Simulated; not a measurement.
# k-point convergence of GW for ZrS3 (layers cut from the bulk crystal)

Aim: the G0W0 gap of ZrS3 (layers cut from the bulk crystal) on a series of meshes, at fixed bands and cutoff.

Method: G0W0 on PBE, plane waves, PAW; PAW set soft_1.

This is a report of a sequence of runs, with most program output left out.

## (1) Set-up

The cell holds 8 atoms: 6 S and 2 Zr. Cell: a = 5.109 Å, b = 3.612 Å, c = 35.000 Å, α = 90.0°, β = 90.0°, γ = 90.0°. It derives from ZrS3. Vacuum lies along c.

Structure file:

```cif
data_structure
_symmetry_space_group_name_H-M 'P 1'
_symmetry_Int_Tables_number 1
_cell_length_a 5.1089
_cell_length_b 3.6117
_cell_length_c 35.0000
_cell_angle_alpha 90.000
_cell_angle_beta 90.000
_cell_angle_gamma 90.000
_cell_volume 645.82
loop_
_atom_site_label
_atom_site_type_symbol
_atom_site_fract_x
_atom_site_fract_y
_atom_site_fract_z
_atom_site_occupancy
S1 S 0.87971 0.75000 0.41579 1
S2 S 0.47145 0.75000 0.41581 1
Zr3 Zr 0.67564 0.25000 0.46060 1
S4 S 0.17563 0.25000 0.48595 1
S5 S 0.67564 0.75000 0.51405 1
Zr6 Zr 0.17563 0.75000 0.53940 1
S7 S 0.37982 0.25000 0.58419 1
S8 S 0.97157 0.25000 0.58421 1
```

The structure was relaxed with PBE-D3(BJ). The runs that relaxed it are not among those shown. The Coulomb interaction is cut off across the vacuum.

## (2) The 2×2×1 mesh

G0W0 replaces the xc potential by the self-energy, built once from these orbitals. Only a window of levels is corrected, while the sums run over the empty bands that the input names. This step takes PAW set soft_1 files.

Contents of input.yaml:

```yaml
crystal:
  lattice:
    - [5.1089150974, 0.0, 0.0]
    - [0.0, 3.6117255699, 0.0]
    - [0.0, 0.0, 35.0]
  atoms:
    - { symbol: S, position: [0.8797050405, 0.75, 0.4157872515] }
    - { symbol: S, position: [0.4714491674, 0.75, 0.4158064238] }
    - { symbol: Zr, position: [0.6756376397, 0.25, 0.4605983688] }
    - { symbol: S, position: [0.175629567, 0.25, 0.4859499107] }
    - { symbol: S, position: [0.675641243, 0.75, 0.5140500893] }
    - { symbol: Zr, position: [0.1756331703, 0.75, 0.5394016312] }
    - { symbol: S, position: [0.3798216426, 0.25, 0.5841935762] }
    - { symbol: S, position: [0.9715657695, 0.25, 0.5842127485] }
  periodic: [true, true, false]
kpoints:
  mp_grid: { grid: [2, 2, 1] }
hamiltonian:
  xc: pbe
  pseudopotentials: { kind: paw, paw: { folder: soft_1 } }
scf:
  occupations: { method: fixed }
gw:
  n_empty_bands: 205
  ecut_chi: 27.0
  qp_bands: [v2, c2]
  qp_kpoints: band_edges
  screening: { model: contour_deformation }
```

The run is started by

```console
> dft run input.yaml --threads 4 --pin off --max-ram 17510MiB --backend cpu --events-out ev --progress --plain --runs-dir out
```

Run time: 23 s. Hardware: 4 threads of Arm Neoverse V2, shared host; peak memory 1.9 GiB; 90 s of CPU time.

Numbers from this step:

```yaml
bands_summed: 235
plane_waves_in_the_screening_matrix: 219
q_points_in_the_mesh: 4
g0w0_gap_on_the_mesh: 1.814 eV
k_of_the_valence_top: 0, 0, 0
k_of_the_conduction_bottom: 0, 0, 0
starting_gap_on_the_mesh: 1.154 eV
z_at_the_valence_top: 0.7345
z_at_the_conduction_bottom: 0.7422
least_direct_g0w0_gap_on_the_computed_points: 1.814 eV
```

The gap on the mesh goes from 1.15 eV to 1.81 eV, a correction of +0.66 eV. Between the two edge states, bare exchange in place of the xc potential would open the gap by 7.79 eV, and correlation takes back 7.14 eV.

## (3) The 2×4×1 mesh

A second mesh at equal bands and cutoff isolates the sampling error.

input.yaml, as its differences from that of step 2:

```diff
@@ -16,3 +16,3 @@
 kpoints:
-  mp_grid: { grid: [2, 2, 1] }
+  mp_grid: { grid: [2, 4, 1] }
 hamiltonian:
```

It took 39 s on 4 threads; peak memory 2 GiB; 2.5 min of CPU time.

Numbers from this step:

```yaml
bands_summed: 235
plane_waves_in_the_screening_matrix: 219
q_points_in_the_mesh: 8
g0w0_gap_on_the_mesh: 2.117 eV
k_of_the_valence_top: 0, 0, 0
k_of_the_conduction_bottom: 0, 0, 0
starting_gap_on_the_mesh: 1.180 eV
z_at_the_valence_top: 0.7517
z_at_the_conduction_bottom: 0.7607
least_direct_g0w0_gap_on_the_computed_points: 2.117 eV
```

Against the run with 2×2×1 mesh, 205 empty bands, screening to 27 eV, PAW set soft_1 files, the gap moves by +0.30 eV, while the start moved by +0.03 eV.

## (4) The 4×4×1 mesh

input.yaml, as its differences from that of step 3:

```diff
@@ -16,3 +16,3 @@
 kpoints:
-  mp_grid: { grid: [2, 4, 1] }
+  mp_grid: { grid: [4, 4, 1] }
 hamiltonian:
```

It took 69 s on 4 threads; peak memory 2 GiB.

Numbers from this step:

- bands summed: 235
- plane waves in the screening matrix: 219
- G0W0 gap on the mesh: 2.110 eV
- k of the valence top: 0.25, 0, 0
- k of the conduction bottom: 0, 0, 0
- starting gap on the mesh: 1.093 eV
- least direct G0W0 gap on the computed points: 2.149 eV

Against the run with 2×4×1 mesh, 205 empty bands, screening to 27 eV, PAW set soft_1 files, the gap moves by −0.007 eV, while the start moved by −0.09 eV. A band edge is found at another k point on this mesh.

## (5) The 4×6×1 mesh

input.yaml, as its differences from that of step 4:

```diff
@@ -16,3 +16,3 @@
 kpoints:
-  mp_grid: { grid: [4, 4, 1] }
+  mp_grid: { grid: [4, 6, 1] }
 hamiltonian:
```

Elapsed: 2.3 min, on 4 threads; peak memory 2.2 GiB; 8.8 min of CPU time.

This step gave:

```yaml
bands_summed: 235
plane_waves_in_the_screening_matrix: 219
g0w0_gap_on_the_mesh: 2.221 eV
k_of_the_valence_top: 0.25, 0, 0
k_of_the_conduction_bottom: 0, 0, 0
starting_gap_on_the_mesh: 1.098 eV
least_direct_g0w0_gap_on_the_computed_points: 2.268 eV
```

Against the run with 4×4×1 mesh, 205 empty bands, screening to 27 eV, PAW set soft_1 files, the gap moves by +0.11 eV.

## (6) The meshes together

Times are wall times on 4 threads of Arm Neoverse V2, shared host, good to a factor of about two.

| mesh | points | irreducible | start (eV) | G0W0 (eV) | shift (eV) | mean of 1 + 4πα/V (set by the cell height) | time |
| --- | --- | --- | --- | --- | --- | --- | --- |
| 2×2×1 | 4 | 4 | 1.154 | 1.814 | +0.661 | 3.11 | 23 s |
| 2×4×1 | 8 | 6 | 1.180 | 2.117 | +0.938 | 2.65 | 39 s |
| 4×4×1 | 16 | 9 | 1.093 | 2.110 | +1.017 | 2.53 | 69 s |
| 4×6×1 | 24 | 12 | 1.098 | 2.221 | +1.123 | 2.42 | 2.3 min |

## (7) What came out

```yaml
2x2x1: 1.814 eV (shift +0.661)
2x4x1: 2.117 eV (shift +0.938)
4x4x1: 2.110 eV (shift +1.017)
4x6x1: 2.221 eV (shift +1.123)
settings: PBE start, 205 empty bands, 27 eV
```

What this shows: The shift is +0.66 eV on 2×2×1 and +1.12 eV on 4×6×1; the last step moves it by +0.106 eV. The mean of 1 + 4πα/V (set by the cell height) ranges from 2.42 to 3.11 and ends at 2.42; the coarsest mesh overstates it. The starting gap changes too, by 0.09 eV, since the meshes hold different points and converge the density differently. From 4 to 24 points the time grows 5.9-fold. Bands and cutoff are modest here, so the values stand off the basis limit. Mesh or cutoff lie under what a gap needs, so these runs test behaviour and cost; their gaps are not to be quoted. The mesh in the plane is coarse for a sheet; gap and any exciton binding can still move on denser ones. The many-body steps are scalar-relativistic: spin-orbit coupling is not in them.

[Paths, hosts, dates, memory and timing lines, banners, echoed tables and standing remarks are left out of the program output.]

[Logs are printed without paths, hosts, clocks, repeated set-up lines and the standing remarks that a program may print on its own settings, such as how far it seeks lower states.]

[Runs of the session that timed out or met a known fault of the program may be left out.]

[Cells called generated may have been cut or substituted from an entry of the Crystallography Open Database or the Materials Project.]

[Hosts, paths, dates, database ids (printed as entryN), source tags and the programs' standing remarks are cut or masked in the printed files.]
